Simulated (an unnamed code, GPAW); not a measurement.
## Y2ClF (model structure): what the settings do to the optical spectrum

Settings are changed, step by step, from a base run on Y2ClF (model structure). The structure is a model built here, which may or may not match a known phase. The cell is first relaxed with the unnamed code.

Program: GPAW 26.7.0. Level of theory: DFT, PBE, plane-wave PAW (GPAW data sets), scalar-relativistic, RPA, optical limit. Results are calculated unless marked as measured.

### 1. Set-up

The cell holds 4 atoms: 2 Y, 1 Cl and 1 F. Its edges and angles: a = 3.492 Å, b = 3.492 Å, c = 35.245 Å, α = 90.0°, β = 90.0°, γ = 60.0°. The Cl of the upper face replaced by F in a single layer of YCl. Vacuum lies along c. The height across the vacuum is the one that the program set for its solve, not the one typed.

### 2. Relaxation

The structure was built or cut out here, so it is relaxed before any spectrum is computed.

This step: DFT, PBE, plane-wave PAW, default files, scalar-relativistic, relaxation (unnamed code).

Input file input.yaml:

```yaml
crystal:
  lattice:
    - [3.4920805667, 2.9e-09, 0.0]
    - [1.7460402809, 3.0242304843, 0.0]
    - [0.0, 0.0, 22.149085]
  atoms:
    - { symbol: "Y", position: [0.6666666667, 0.6666666667, 0.44198442] }
    - { symbol: "Y", position: [0.3333333333, 0.3333333333, 0.55801558] }
    - { symbol: Cl, position: [0.0, 0.0, 0.37081521] }
    - { symbol: F, position: [0.0, 0.0, 0.62918479] }
  periodic: [true, true, false]
kpoints:
  mp_grid: { grid: [7, 7, 1] }
scf:
  occupations: { method: fermi_dirac, width: 0.05 }
hamiltonian:
  xc: pbe
output:
  forces: true
  stress: true
  write_density: true
  write_potential: true
  elf: true
  volumetric_format: npy
relax:
  f_tol: 0.02
  max_steps: 50
  cell: {}
```

On the command line:

```bash
> dft run input.yaml --threads 1 --pin off --max-ram 4096MiB --backend cpu --events-out ev --progress --plain --runs-dir out
```

Numbers of over 12 decimals in the logs are rounded to 6 here.

What it wrote:

```text
[...]
cell:  # Å, volume = 413.0415 Å³
    - [3.678586, 3.0174963076957998e-9, 0]
    - [1.839293, 3.185749, 0]
    - [0, 0, 35.245300]
  atoms:
    - { symbol: Y, position: [0.666667, 0.666667, 0.278244] }
    - { symbol: Y, position: [0.333333, 0.333333, 0.359346] }
    - { symbol: Cl, position: [-1.8764521060805105e-18, 0, 0.228006] }
    - { symbol: F, position: [-1.546178419167434e-18, 0, 0.391257] }
[key lines of the parts left out:]
SCF converged after 8 iterations
Free energy (F): -9590.223022 eV
Fermi energy:    -3.872594 eV
P = ½ c Tr σ = 0.0070 N/m
```

Run time: 82 s. Hardware: 1 thread of Arm Neoverse V2, shared host; peak memory 0.5 GiB.

With the open boundary the program solves in a cell lengthened to 35.2 Å along the normal; volumes below are of that cell.

The steps of the relaxation:

```
step  energy less that of the first step (eV)  largest force component (eV/Å)  volume (Å³)
   1                                   0.0000                          3.3599       372.22
   2                                  -0.7761                          1.0802       376.30
   3                                  -0.8462                          1.2269       380.19
   4                                  -0.9774                          0.0680       392.99
   5                                  -0.9997                          0.1361       403.38
   6                                  -1.0040                          0.0410       409.27
   7                                  -1.0043                          0.0097       410.13
  8*                                  -1.0201                          0.0085       410.13
   9                                  -1.0203                          0.0042       412.59
  10                                  -1.0203                          0.0008       413.04
 11*                                  -1.0208                          0.0008       413.04
```

Relaxation steps marked * repeat the geometry before them on a plane-wave basis chosen anew for their cell, so energy and pressure can jump there.

The run keeps the 6 symmetry operations that it works with, so distortions that break them were not tested.

```
cell as run  before  after  change
      a (Å)   3.492  3.679  +5.3 %
      b (Å)   3.492  3.679  +5.3 %
```

The atoms that moved most (Å, along periodic axes as changes of fractional coordinates times the final cell, across vacuum about the mean position):

```
atom     dx     dy      dz  length
  Y2  0.000  0.000   0.306   0.306
 Cl3  0.000  0.000  -0.177   0.177
  F4  0.000  0.000  -0.146   0.146
  Y1  0.000  0.000   0.017   0.017
```

Final coordinates:

```
Y Cl F
1.0
     3.67859    0.00000    0.00000
     1.83929    3.18575    0.00000
     0.00000    0.00000   35.24530
Y Cl F
2 1 1
Cartesian
  3.6786 2.1238 9.8068
  1.8393 1.0619 12.6652
  0.0000 0.0000 8.0362
  0.0000 0.0000 13.7900
```

The relaxation ends with a largest force component of 7.7e-4 eV/Å.

### 3. Ground state

The self-consistent density comes first; it also tells whether there is a gap, which decides the occupations and the need for a Drude term.

This step: DFT, PBE, plane-wave PAW (GPAW data sets), scalar-relativistic, ground state (GPAW 26.7.0).

The cell differs from the one that the last finished run ended in (c 35.245 → 22.149 Å).

Input file gs.py:

```python
from ase import Atoms
from ase.dft.bandgap import bandgap
from gpaw import GPAW, PW, FermiDirac

atoms = Atoms(['Y', 'Y', 'Cl', 'F'],
              cell=[[3.678586218589, 0.000000003001, 0.000000000000],
                    [1.839293106696, 3.185749116810, 0.000000000000],
                    [0.000000000000, 0.000000000000, 22.149085000000]],
              scaled_positions=[[0.666666666667, 0.666666666667, 0.450054369700],
                                [0.333333333333, 0.333333333333, 0.579108449500],
                                [1.000000000000, 0.000000000000, 0.370111678600],
                                [1.000000000000, 0.000000000000, 0.629888321400]],
              pbc=[True, True, False])
atoms.calc = GPAW(mode=PW(400), xc='PBE', kpts={'size': (7, 7, 1), 'gamma': True},
                  occupations=FermiDirac(0.05), maxiter=150, txt='gs.txt')
print('energy (eV)', atoms.get_potential_energy())
print('Fermi level (eV)', atoms.calc.get_fermi_level())
print('valence electrons', atoms.calc.get_number_of_electrons())
print('gap (eV)', bandgap(atoms.calc, output=None)[0])
print('direct gap (eV)', bandgap(atoms.calc, direct=True, output=None)[0])
atoms.calc.write('gs.gpw')
```

On the command line:

```bash
> OMP_NUM_THREADS=1 python gs.py
```

What it wrote:

```text
__  _  _
 | _ |_)|_||  |
 |__||  | ||/\| - 26.7.0

Versions:
  Python: 3.12.14
  ASE:    3.29.0
  Numpy:  2.5.5
  Scipy:  1.18.1
  Libxc:  7.0.0

Input parameters:
  mode=PW(ecut=400.0),
  kpts=MonkhorstPack(size=(7, 7, 1), gamma=True),
  maxiter=150,
  occupations=Occupations(name='fermi-dirac', width=0.05, fixmagmom=False),
  xc=XC(name='PBE')

Diagonalizing LCAO Hamiltonian
Converting LCAO to pw mode

            F
[...]
|          0 |       -43.479 |     2.000 |
|        ... |               |           |
|         10 |        -7.149 |     2.000 |
|         11 |        -7.135 |     2.000 |
[...]
|         24 |         2.896 |     0.000 |
|         25 |         2.896 |     0.000 |

No gap
No difference between direct/indirect transitions
vacuum-level: 3.681  # V

--- standard output ---
energy (eV) -19.637050
Fermi level (eV) -0.204401
valence electrons 36.0
gap (eV) 0.0
direct gap (eV) 0.0
[key lines of the parts left out:]
Converged in 13 steps
Free energy:     -19.674042
dipole moment: (-37.363319, -21.571722, 0.148284)  # |e|*Ang
```

Numbers from this step:

- energy: -19.64 eV
- Fermi energy: -0.2044 eV
- electrons: 36

There are states at the Fermi level within the smearing, so the occupations stay smeared and the carriers get a Drude term.

### 4. Bands for the response

The response needs many more empty bands than the density does.

This step: DFT, PBE, plane-wave PAW (GPAW data sets), scalar-relativistic, bands at fixed density (GPAW 26.7.0).

Input file nscf.py:

```python
from ase.dft.bandgap import bandgap
from gpaw import GPAW, FermiDirac

calc = GPAW('gs.gpw').fixed_density(kpts={'size': (24, 24, 1), 'gamma': True}, nbands=69, convergence={'bands': 63},
                                    occupations=FermiDirac(0.05), txt='nscf.txt')
print('gap (eV)', bandgap(calc, output=None)[0])
print('direct gap (eV)', bandgap(calc, direct=True, output=None)[0])
print('top band over the Fermi level (eV)', min(calc.get_eigenvalues(kpt=k)[62] for k in range(len(calc.get_ibz_k_points()))) - calc.get_fermi_level())
calc.write('full.gpw', mode='all')
```

On the command line:

```bash
> OMP_NUM_THREADS=1 python nscf.py
```

What it wrote:

```text
Diagonalizing LCAO Hamiltonian
Converting LCAO to pw mode
convergence criteria:
- Maximum integral of absolute [eigenst]ate change: 4e-08 eV^2 / valence electron
maximum number of iterations: 150

SCF iterations
|iter     |      energy | eigst |  dens |
|iter:   1||             | +3.22 |       |
|iter:   2||             | +1.97 |       |
|iter:   3||             | +0.98 |       |
[...]
|iter:  22||             | -7.08 |       |
|iter:  23||             | -7.25 |       |
|iter:  24||             | -7.52c|       |
SCF steps: 24
  __  _  _
 | _ |_)|_||  |
 |__||  | ||/\| - 26.7.0

Versions:
  Python: 3.12.14
  ASE:    3.29.0
  Numpy:  2.5.5
  Scipy:  1.18.1
  Libxc:  7.0.0

Input parameters:
  mode=PW(ecut=400.0),
  convergence={'bands': 63},
  gpts=array([ 18,  18, 105]),
  kpts=MonkhorstPack(size=(24, 24, 1), gamma=True),
  maxiter=150,
  nbands=69,
  occupations=Occupations(name='fermi-dirac', width=0.05, fixmagmom=False),
  parallel={},
  xc=XC(name='PBE')

--- standard output ---
gap (eV) 0.0
direct gap (eV) 0.0
top band over the Fermi level (eV) 16.300096
```

### 5. Dielectric function, RPA

Local fields let the induced charge screen the field inside the cell, which as a rule lowers ε, most along directions where the density is uneven.

This step: DFT, PBE, plane-wave PAW (GPAW data sets), scalar-relativistic, RPA, optical limit (GPAW 26.7.0).

Input file df.py:

```python
from gpaw.response.df import DielectricFunction

df = DielectricFunction('full.gpw', frequencies={'type': 'nonlinear', 'domega0': 0.03, 'omega2': 8},
                        ecut=50,
                        eta=0.05,
                        nbands=63,
                        truncation='2D',
                        rate=0.1,
                        txt='df.txt')
for direction in ['x', 'z']:
    df.get_polarizability(xc='RPA', direction=direction, filename=f'df_{direction}.csv')
```

On the command line:

```bash
> OMP_NUM_THREADS=1 python df.py
```

What it wrote:

```text
Using integrator: PointIntegrator
NonLinearFrequencyDescriptor(from 0.000 to 62.066 eV, 492 points)
Nonperiodic BCs:  [False False  True]
Using integrator: PointIntegrator
NonLinearFrequencyDescriptor(from 0.000 to 62.066 eV, 492 points)
Nonperiodic BCs:  [False False  True]
Using integrator: PointIntegrator

Calculating chi0 body with:
    Ground state adapter containing:
    Number of spins: 1
    Number of kpoints: 576
    Number of irreducible kpoints: 61
    Number of completely occupied states: 16
    Number of partially occupied states: 19

[...]
Integral kind: spectral function wings

Calculating drude chi0 with:
    Number of frequency points:492
    Plasma frequency decay rate: 0.1 eV

    Ground state adapter containing:
    Number of spins: 1
    Number of kpoints: 576
    Number of irreducible kpoints: 61
    Number of completely occupied states: 16
    Number of partially occupied states: 19

Symmetries of q_c:
    Direct symmetries (Uq -> q): 6
    Indirect symmetries (TUq -> q): 6
In total 12 allowed symmetries.

61 groups of equivalent kpoints. 89.409722% reduction.

Integral kind: intraband
Plasma frequency:
[[1.24+0.j 0.  -0.j 0.  -0.j]
 [0.  -0.j 1.24+0.j 0.  +0.j]
 [0.  +0.j 0.  +0.j 0.01-0.j]]
```

The absorbance of the free sheet, E ∥ x has structure finer than the step of the table below, so its rows give means over 0.5 eV, whole bins alone (the curve runs from 0.305 to 16.2 eV). Peaks (eV: height): 2.59: 7.71, 4.42: 5.97, 5.22: 7.04, 6.49: 11.4, 7.10: 8.48, 8.39: 8.34, 10.03: 8.15.

Sum at mesh points, not converged in k. The absorbance of the free sheet, E ∥ x by photon energy; means over each step:

```
photon energy (eV)  absorbance of the free sheet, E ∥ x (%)
               1.0                                    0.811
               1.5                                     1.33
               2.0                                     3.79
               2.5                                     6.75
               3.0                                     6.78
               3.5                                     4.93
               4.0                                     4.02
               4.5                                     5.34
               5.0                                     6.15
               5.5                                     5.40
               6.0                                     8.90
               6.5                                     9.92
               7.0                                     7.52
               7.5                                     6.74
               8.0                                     7.13
               8.5                                     7.96
               9.0                                     7.55
               9.5                                     7.54
              10.0                                     7.18
              10.5                                     6.65
              11.0                                     6.96
              11.5                                     6.02
              12.0                                     4.77
              12.5                                     3.89
              13.0                                     4.33
              13.5                                     4.32
              14.0                                     4.38
              14.5                                     5.17
              15.0                                     4.87
              15.5                                     3.92
```

### 6. Fewer bands

Transitions reach only as high as the empty bands summed, and the bands left out also lower the static response.

df.py: that of step 5 with these lines changed.

```diff
@@ -5,3 +5,3 @@
                         eta=0.05,
-                        nbands=63,
+                        nbands=33,
                         truncation='2D',
@@ -9,3 +9,3 @@
                         txt='df.txt')
-for direction in ['x', 'z']:
+for direction in ['x']:
     df.get_polarizability(xc='RPA', direction=direction, filename=f'df_{direction}.csv')
```

On the command line:

```bash
> OMP_NUM_THREADS=1 python df.py
```

What it wrote:

```text
Using integrator: PointIntegrator
NonLinearFrequencyDescriptor(from 0.000 to 51.418 eV, 469 points)
Nonperiodic BCs:  [False False  True]
Using integrator: PointIntegrator
NonLinearFrequencyDescriptor(from 0.000 to 51.418 eV, 469 points)
Nonperiodic BCs:  [False False  True]
Using integrator: PointIntegrator

Calculating chi0 body with:
    Ground state adapter containing:
    Number of spins: 1
    Number of kpoints: 576
    Number of irreducible kpoints: 61
    Number of completely occupied states: 16
    Number of partially occupied states: 19

[...]
Integral kind: spectral function wings

Calculating drude chi0 with:
    Number of frequency points:469
    Plasma frequency decay rate: 0.1 eV

    Ground state adapter containing:
    Number of spins: 1
    Number of kpoints: 576
    Number of irreducible kpoints: 61
    Number of completely occupied states: 16
    Number of partially occupied states: 19

Symmetries of q_c:
    Direct symmetries (Uq -> q): 6
    Indirect symmetries (TUq -> q): 6
In total 12 allowed symmetries.

61 groups of equivalent kpoints. 89.409722% reduction.

Integral kind: intraband
Plasma frequency:
[[1.24+0.j 0.  -0.j 0.  -0.j]
 [0.  -0.j 1.24+0.j 0.  +0.j]
 [0.  +0.j 0.  +0.j 0.01-0.j]]
```

The runs together. Table of absorbance of the free sheet by photon energy; read off at these points:

```
photon energy (eV)  base run (%)  fewer bands (%)
              0.50          1.98             1.97
              1.00         0.796            0.791
              1.50          1.38             1.37
              2.00          4.04             4.02
              2.50          6.29             6.28
              2.62          7.71             7.70
              3.00          6.71             6.79
              3.50          5.10             5.17
              4.00          4.20             4.25
              4.50          5.64             5.73
              5.00          5.85             5.96
              5.27          7.02             7.18
              5.50          4.86                -
              6.00          10.0                -
              6.50          11.3                -
              7.00          7.85                -
              7.10          8.44                -
              7.50          7.05                -
              8.00          6.56                -
              8.39          8.34                -
              8.50          8.07                -
              9.00          7.37                -
              9.35          8.18                -
              9.50          7.46                -
             10.00          7.99                -
             10.50          6.71                -
             11.00          7.35                -
             11.50          5.88                -
             12.00          4.70                -
             12.50          3.95                -
             13.00          4.65                -
             13.50          4.45                -
             14.00          4.30                -
             14.50          5.24                -
             15.00          4.81                -
             15.50          3.91                -
             16.00          3.70                -
```

The most distinct maxima of the absorbance of the free sheet (base run) lie at 2.59, 6.49, 7.10, 8.39 and 10.03 eV, the highest at 6.49 eV.

(Continued in part 2 of 2.)

[Machine, clock and banner lines and Python warnings are left out of the logs.]

[Logs are printed without paths, hosts, clocks, repeated set-up lines and the standing remarks that a program may print on its own settings, such as how far it seeks lower states.]

[Hosts, paths, dates, database ids (printed as entryN), source tags and the programs' standing remarks are cut or masked in the printed files.]
